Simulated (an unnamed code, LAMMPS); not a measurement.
## Gaps and forces of glassy 84SiO2-16BaO (mol %) (71 atoms) up the ladder of functionals

What does exact exchange change in glassy 84SiO2-16BaO (mol %) (71 atoms)?

Method: Kohn-Sham DFT, PBE, PAW (set soft_2), plane waves, in the unnamed code.

### Step 1. Starting point

The cell holds 71 atoms: 21 Si, 4 Ba and 46 O. Its edges and angles: a = 10.441 Å, b = 10.441 Å, c = 10.441 Å, α = 90.0°, β = 90.0°, γ = 90.0°. 71 atoms (21 Si, 4 Ba, 46 O) placed at random at 2.83 g/cm³, melted at 4000 K for 10 ps at fixed volume with the Morse and Coulomb pair potential with partial charges (Pedone, Malavasi, Menziani, Cormack and Segre, J. Phys. Chem. B 110, 11780 (2006)). Quenched from 4000 K to 300 K at 200 K/ps and fixed volume, held 10 ps at zero pressure, then minimised at fixed cell.

Before any run, some limits are plain. The quench rate of 200 K/ps is orders of magnitude faster than experiment, which tends to freeze in extra defects. The starting topology of bonds comes from the classical model, and needn't be the one that DFT or experiment would give. The Brillouin zone is sampled at Γ only, in a cell whose shortest periodic width is 10 Å. No spin–orbit coupling is included, so levels derived from the heavy atoms are approximate.

### Step 2. The classical run that made the cell

A classical potential makes the cell, at a small fraction of what the same run would cost in DFT.

This step: classical MD, Morse and Coulomb pair potential with partial charges (Pedone, Malavasi, Menziani, Cormack and Segre, J. Phys. Chem. B 110, 11780 (2006)) (LAMMPS 22 Jul 2025 - Update 4).

in.lmp

```
# melt-quench of Si21Ba4O46
units metal
atom_style charge
boundary p p p
region box block 0 10.3259 0 10.3259 0 10.3259
create_box 3 box
mass 1 28.0850   # Si
mass 2 137.3270   # Ba
mass 3 15.9990   # O
create_atoms 1 random 21 55042 NULL overlap 1.5 maxtry 2000
create_atoms 2 random 4 55049 NULL overlap 1.5 maxtry 2000
create_atoms 3 random 46 55056 NULL overlap 1.5 maxtry 2000
pair_style hybrid/overlay pedone 5.5 coul/long 8.0
pair_coeff * * coul/long
pair_coeff 1 3 pedone 0.340554 2.006700 2.100000 1   # Si-O
pair_coeff 2 3 pedone 0.065011 1.547596 3.393410 5   # Ba-O
pair_coeff 3 3 pedone 0.042395 1.379316 3.618701 22   # O-O
set type 1 charge 2.4
set type 2 charge 1.2
set type 3 charge -1.2
kspace_style pppm 1.0e-4
neigh_modify delay 0 every 1 check yes
thermo_style custom step time temp pe press density
thermo_modify norm yes
timestep 0.002
thermo 100
min_style cg
minimize 1e-4 1e-4 200 2000
reset_timestep 0
velocity all create 4000 55043 mom yes dist gaussian
fix lim all nve/limit 0.05
fix lan all langevin 4000 4000 0.2 55044 zero yes
thermo 500
run 1000 post no
# [... 10 lines left out ...]
thermo 1666
fix md all npt temp 300 300 0.2 iso 0 0 2
run 5000 post no
unfix md
thermo 100
min_style cg
minimize 0 1e-3 2000 20000
write_dump all custom glass.dump id type xs ys zs modify sort id
```

On the command line:

```console
lmp -in in.lmp -log none -nocite
```

Numbers of over 12 decimals in the logs are rounded to 6 here.

The log of the run:

```text
LAMMPS (22 Jul 2025 - Update 4)
Created orthogonal box = (0 0 0) to (10.3259 10.3259 10.3259)
Created 21 atoms
Created 4 atoms
Created 46 atoms
PPPM initialization ...
  G vector (1/distance) = 0.38735194
  grid = 12 12 12
  estimated relative force accuracy = 4.6600479e-05
   Step          Time           Temp          PotEng         Press         Density
         0   0              0             -4.1885754      392102.92      2.8279874
        87   0.174          0             -16.305186     -5258.4137      2.8279874
Minimization stats:
  Stopping criterion = energy tolerance
[... 37 lines left out ...]
     19992   39.984         238.78345     -16.425872     -9987.5387      2.7215891
     20250   40.5           339.14793     -16.430991     -2200.9499      2.7356598
   Step          Time           Temp          PotEng         Press         Density
     20250   40.5           339.14793     -16.430991     -2200.8201      2.7356598
     20266   40.532         339.14793     -16.466656      168.93787      2.7356598
Minimization stats:
  Stopping criterion = linesearch alpha is zero
  Energy initial, next-to-last, final =
      -16.430990974717  -16.4666564224246  -16.4666564224246
  Force two-norm initial, final = 10.708852 0.51447669
  Iterations, force evaluations = 16 67
```

### Step 3. Plane-wave single point

The first run fixes the reference, at a cutoff of 420 eV.

input.yaml

```yaml
crystal:
  lattice:
    - [10.44078, 0.0, 0.0]
    - [0.0, 10.44078, 0.0]
    - [0.0, 0.0, 10.44078]
  atoms:
    - { symbol: Si, position: [0.29203, 0.45824, 0.12562] }
    - { symbol: Si, position: [0.22539, 0.88077, 0.86113] }
    - { symbol: Si, position: [0.96616, 0.51634, 0.56567] }
    - { symbol: Si, position: [0.05602, 0.09661, 0.25575] }
    - { symbol: Si, position: [0.32813, 0.18857, 0.21363] }
    - { symbol: Si, position: [0.91584, 0.68888, 0.11598] }
    - { symbol: Si, position: [0.32197, 0.82632, 0.41753] }
    - { symbol: Si, position: [0.27318, 0.91915, 0.15043] }
    - { symbol: Si, position: [0.18176, 0.31019, 0.6329] }
    - { symbol: Si, position: [0.92938, 0.00314, 0.50456] }
    - { symbol: Si, position: [0.46257, 0.72978, 0.82484] }
    - { symbol: Si, position: [0.37813, 0.11604, 0.49119] }
    - { symbol: Si, position: [0.891, 0.17325, 0.01689] }
    - { symbol: Si, position: [0.04036, 0.08743, 0.77134] }
    - { symbol: Si, position: [0.57492, 0.74534, 0.5563] }
    - { symbol: Si, position: [0.98766, 0.40801, 0.15191] }
    - { symbol: Si, position: [0.03307, 0.74391, 0.38332] }
    - { symbol: Si, position: [0.67667, 0.47266, 0.5219] }
    - { symbol: Si, position: [0.03339, 0.65724, 0.83038] }
    - { symbol: Si, position: [0.27856, 0.49362, 0.83796] }
    - { symbol: Si, position: [0.65027, 0.03184, 0.58916] }
    - { symbol: Ba, position: [0.58181, 0.63799, 0.2191] }
    - { symbol: Ba, position: [0.70868, 0.20752, 0.2925] }
    - { symbol: Ba, position: [0.55228, 0.27096, 0.83746] }
    - { symbol: Ba, position: [0.71952, 0.90686, 0.9399] }
    - { symbol: O, position: [0.83013, 0.45058, 0.55143] }
    - { symbol: O, position: [0.00526, 0.08375, 0.3979] }
    - { symbol: O, position: [0.7835, 0.06449, 0.51169] }
    - { symbol: O, position: [0.74146, 0.17416, 0.02717] }
    - { symbol: O, position: [0.59797, 0.42546, 0.63953] }
    - { symbol: O, position: [0.63325, 0.42053, 0.38861] }
    - { symbol: O, position: [0.62687, 0.88799, 0.53482] }
    - { symbol: O, position: [0.27526, 0.38246, 0.73387] }
    - { symbol: O, position: [0.0889, 0.41891, 0.5742] }
    - { symbol: O, position: [0.36782, 0.6111, 0.80193] }
    - { symbol: O, position: [0.56041, 0.73612, 0.70817] }
    - { symbol: O, position: [0.35416, 0.85781, 0.26558] }
    - { symbol: O, position: [0.01376, 0.7293, 0.23007] }
    - { symbol: O, position: [0.13601, 0.54684, 0.86135] }
    - { symbol: O, position: [0.52892, 0.73122, 0.95642] }
    - { symbol: O, position: [0.94249, 0.32979, 0.26929] }
    - { symbol: O, position: [0.36558, 0.3259, 0.17151] }
    - { symbol: O, position: [0.36606, 0.85537, 0.80879] }
    - { symbol: O, position: [0.39949, 0.15139, 0.34267] }
    - { symbol: O, position: [0.14308, 0.9663, 0.2223] }
    - { symbol: O, position: [0.52068, 0.11112, 0.55141] }
    - { symbol: O, position: [0.94585, 0.86042, 0.44655] }
    - { symbol: O, position: [0.18122, 0.77112, 0.42367] }
    - { symbol: O, position: [0.98969, 0.61494, 0.45185] }
    - { symbol: O, position: [0.32363, 0.96961, 0.4869] }
    - { symbol: O, position: [0.94951, 0.0968, 0.14327] }
    - { symbol: O, position: [0.32713, 0.44363, 0.97215] }
    - { symbol: O, position: [0.34109, 0.57984, 0.18663] }
    - { symbol: O, position: [0.98268, 0.01204, 0.64861] }
    - { symbol: O, position: [0.12244, 0.7815, 0.80325] }
    - { symbol: O, position: [0.95636, 0.69943, 0.96046] }
    - { symbol: O, position: [0.94103, 0.1005, 0.88915] }
    - { symbol: O, position: [0.17543, 0.19184, 0.2393] }
    - { symbol: O, position: [0.13754, 0.44495, 0.14157] }
    - { symbol: O, position: [0.96435, 0.60473, 0.70269] }
    - { symbol: O, position: [0.79206, 0.76841, 0.13812] }
    - { symbol: O, position: [0.902, 0.53622, 0.13463] }
    - { symbol: O, position: [0.08705, 0.22057, 0.71578] }
    - { symbol: O, position: [0.34401, 0.06368, 0.11996] }
    - { symbol: O, position: [0.66696, 0.04242, 0.73497] }
    - { symbol: O, position: [0.43616, 0.74624, 0.4822] }
    - { symbol: O, position: [0.23868, 0.86026, 0.01596] }
    - { symbol: O, position: [0.1655, 0.01719, 0.82967] }
    - { symbol: O, position: [0.95527, 0.31156, 0.02795] }
    - { symbol: O, position: [0.66088, 0.63296, 0.50624] }
    - { symbol: O, position: [0.27468, 0.21392, 0.55132] }
kpoints:
  mp_grid: { grid: [1, 1, 1] }
hamiltonian:
  xc: pbe
scf:
  occupations: { method: fermi_dirac, width: 0.025 }
output:
  forces: true
  stress: true
  populations: true
  dos:
    method: { smearing: { sigma: 0.08 } }
    de: 0.1
    projected: { site_lists: { Ba: [Ba], O: [O], Si: [Si] } }
  eigenvalues: true
  write_density: true
  write_potential: true
  volumetric_format: npy
```

On the command line:

```console
dft run input.yaml --threads 4 --pin off --max-ram 8192MiB --backend cpu --events-out ev --progress --plain --runs-dir out
```

The log of the run:

```text
Engine: dft, aarch64-unknown-linux-gnu
Pseudopotentials: kind: paw
Pseudopotential: Si, paw, valence charge 4, recommended cutoff 420 eV (normal), Si.paw
Pseudopotential: Ba, paw, valence charge 10, recommended cutoff 420 eV (normal), Ba.paw
Pseudopotential: O, paw, valence charge 6, recommended cutoff 420 eV (normal), O.paw
[... 5 lines on functional and potentials left out ...]
Crystal: 71 atoms, lattice volume = 1138.148 Å³
Basis set: ecut = 420 eV, 22143 PW (Γ), exchange–correlation on 144×144×144 points (8 copies of the dense FFT grid, shifted against one another)
Bands: 271, of which v1, the nominal top of the filled ones, is band 200 counted from 1 (199 counted from 0)
Symmetry: 1 space group operations
Space group: P1 (ITA 1), of the structure as read, at distance tolerance 1.0e-4 Å
k-points: 1
[... 7 lines on functional and potentials left out ...]
Initial density: superposition of atomic densities (neutral atoms: chi_scale 0, normalization atom), corrected by the library's trained network
Initial wavefunctions: pseudopotential atomic-orbital guess
Functional: x = pbe(κ = 0.804, μ = 0.219515), c = pbe(β = 0.066725)
SCF iter   1: F=—  HF=-63329.768048 eV  |F-HF|=—  |Δ(HF+E_count)|=         —  Δρ=1.98e-3  dr2=4.91e-2  ethr=1.77e-3  ⟨swp⟩=7.0  Hψ=1408  notcnv=0  defer=48
preconditioner: auto → Resta (q_TF=auto, 2.292 Å⁻¹)  ε∞=3.1  [insulator: Δε(μ)=2.964 eV  Ē_g=15.138 eV  σ=0.025 eV  W_gap=1.00  n_scr=250 (ndim 8)  ℏωp=21.8 eV  f_vac=0.211  D(μ)=0.00/eV (n_scr^D=0)  ε∞_Penn≈3.1]
SCF iter   2: F=—  HF=-63329.775430 eV  |F-HF|=—  |Δ(HF+E_count)|=   7.38e-3  Δρ=1.04e-3  dr2=1.26e-2  ethr=1.23e-5  ⟨swp⟩=2.0  Hψ=515  notcnv=0  defer=65
SCF iter   3: F=—  HF=-63329.779307 eV  |F-HF|=—  |Δ(HF+E_count)|=   3.88e-3  Δρ=5.18e-4  dr2=3.97e-3  ethr=3.14e-6  ⟨swp⟩=2.0  Hψ=366  notcnv=0  defer=65
SCF iter   4: F=—  HF=-63329.779294 eV  |F-HF|=—  |Δ(HF+E_count)|=   1.35e-5  Δρ=1.50e-4  dr2=3.16e-4  ethr=9.93e-7  ⟨swp⟩=2.0  Hψ=366  notcnv=0  defer=65
SCF iter   5: F=—  HF=-63329.779296 eV  |F-HF|=—  |Δ(HF+E_count)|=   2.29e-6  Δρ=9.14e-5  dr2=9.16e-5  ethr=7.90e-8  ⟨swp⟩=2.0  Hψ=360  notcnv=0  defer=65
SCF iter   6: F=—  HF=-63329.780990 eV  |F-HF|=—  |Δ(HF+E_count)|=   1.69e-3  Δρ=2.66e-5  dr2=7.65e-6  ethr=2.29e-8  ⟨swp⟩=2.0  Hψ=425  notcnv=0  defer=65
SCF iter   7: F=—  HF=-63329.780992 eV  |F-HF|=—  |Δ(HF+E_count)|=   2.28e-6  Δρ=1.22e-5  dr2=1.60e-6  ethr=1.91e-9  ⟨swp⟩=2.0  Hψ=359  notcnv=0  defer=65
SCF iter   8: F=—  HF=-63329.780993 eV  |F-HF|=—  |Δ(HF+E_count)|=   4.86e-7  Δρ=5.63e-6  dr2=3.49e-7  ethr=3.99e-10  ⟨swp⟩=2.0  Hψ=364  notcnv=0  defer=65
SCF iter   9: F=-63329.780993 eV  HF=-63329.780993 eV  |F-HF|=3.60e-9  |Δ(HF+E_count)|=   6.73e-8  Δρ=1.46e-6  dr2=2.81e-8  ethr=2.50e-11  ⟨swp⟩=26.0  Hψ=2947  notcnv=0
SCF 1 converged in 9 iterations: F = -63329.780993 eV  dr2 = 2.81e-8
  greatest PAW one-centre occupation: 0.954 electrons in one spin orbital (limit 2), on the Ba atom at site 22 (counted from 0), in its partial waves of l = 0
WARN: The input density's exchange-correlation potential varies sharply where the density is thin. Do not read a vacuum level from v_tot or v_xc, or from such a field of the output density. On a cell that repeats whose density bears no net charge and no dipole along the vacuum's axis use v_es (v_loc + v_h of the components); [...]
SCF converged after 9 iterations
Free energy (F): -63329.780993 eV
Harris-Foulkes:  -63329.780993 eV  (|F-HF|=3.60e-9)
Internal energy: -63329.780993 eV  (E = F + TS)
E sigma→0 (E₀):  -63329.780993 eV
Fermi energy:    5.096318 eV
--- Per-component energies (eV) ---
  E_band       = -2028.959315
  E_kinetic    = 9845.688318
  E_local      = -29746.796755  (includes V_loc(G=0)·N_el)
  E_nonlocal   = 2950.085894
  E_hartree    = 11364.247369
  E_xc         = -5267.527319
  E_vxc        = -5910.932084  (∫ρ·V_xc dr)
  E_paw        = -38993.025647  (= ΣΔE_a)
  E_vpaw       = -1895.614549  (= ΣTr[D̂ρ^β])
  E_aug_tail   = 0.118416  (compensation charges beyond the density's cutoff)
  E_ewald      = -13482.571268
  E_smearing   = -0.000000  (= −TS)
  E_closure    = -0.000000  (closes the sum)
  Σ components = -63329.780993   (vs F -63329.780993, Δ=0.00e0)
--- Forces (eV/Å), atoms counted from 1 ---
  atom   1  Si    -2.12031925    -1.17641748    -0.83495950
  atom   2  Si    -0.39940789    -1.27058759     0.67488254
  atom   3  Si     0.39781421     0.70277924     1.56757939
  atom   4  Si     2.01759885    -0.54496030    -2.02241224
  atom   5  Si    -2.86985223    -2.20643708     0.04037960
  atom   6  Si     1.02210659    -1.04196933    -0.27047326
  atom   7  Si     0.08662214     2.24490724    -0.28021534
  atom   8  Si    -1.30546305     3.34938170     0.93434933
  atom   9  Si    -0.53455614     0.00741899     0.56759684
  atom  10  Si     0.11541949    -0.71510245    -0.37471064
  atom  11  Si    -1.78236188     0.14149297    -0.20584344
  atom  12  Si    -0.63472057    -1.43627660    -0.89999970
  atom  13  Si     2.04424739     1.27049595     1.37595330
  atom  14  Si     0.51513557    -0.27661764    -0.08675824
[...]
atom  70  O      0.86060298     0.10008518    -1.09342650
  atom  71  O     -0.00767077     0.51748174     0.19404498
  max |Σ_I F_I| component: 2.57e-5 eV/Å
--- Stress (GPa, compression-positive) ---
        3.165444       1.722136       0.095036
        1.722133       5.043930      -1.581404
        0.095038      -1.581406       4.176792
  P = ⅓ Tr σ = 4.1287 GPa (41.287 kbar)
--- Band table (eV) ---
  k-point 0: bands = ["-23.9557", "-23.0046", "-22.9979", "-22.7123", [... 255 levels ...], "11.8224", "11.8877", "11.9119", "11.9637", "11.9852", "12.0647", "12.1214", "12.1492", "12.2238", "12.2659", "12.2843", "12.3395"]
--- Löwdin populations: 71 sites ---
  site symbol       q [e]
     0     Si      2.2858
     1     Si      2.2014
     2     Si      2.1868
[...]
70      O      6.7770
  spilling = 0.013936 (of n_electrons = 400.000000)
```

Run time: 18 s. Hardware: 4 threads of Arm Neoverse V1, shared host; peak memory 1.2 GiB.

The program notes that the exchange-correlation potential is rough where the density is thin.

Numbers from this run:

| Item | Value |
| --- | --- |
| free energy | -63329.7810 eV |
| free energy per atom | -891.9687 eV/atom |
| SCF cycles | 9 |
| pressure | 4.129 GPa |
| r.m.s. force component | 1.032 eV/Å |
| longest force | 3.714 eV/Å |
| Fermi energy | 5.096 eV |
| gap (highest filled to lowest empty level) | 2.913 eV |
| spilling of the projection | 0.01394 |

The r.m.s. force component of 1.0 eV/Å and the pressure of 4.1 GPa set the scale for the differences below.

(Continued in part 2 of 3.)

[Logs are printed without paths, hosts, clocks, repeated set-up lines and the standing remarks that a program may print on its own settings, such as how far it seeks lower states.]

[Hosts, paths, dates, database ids (printed as entryN), source tags and the programs' standing remarks are cut or masked in the printed files.]
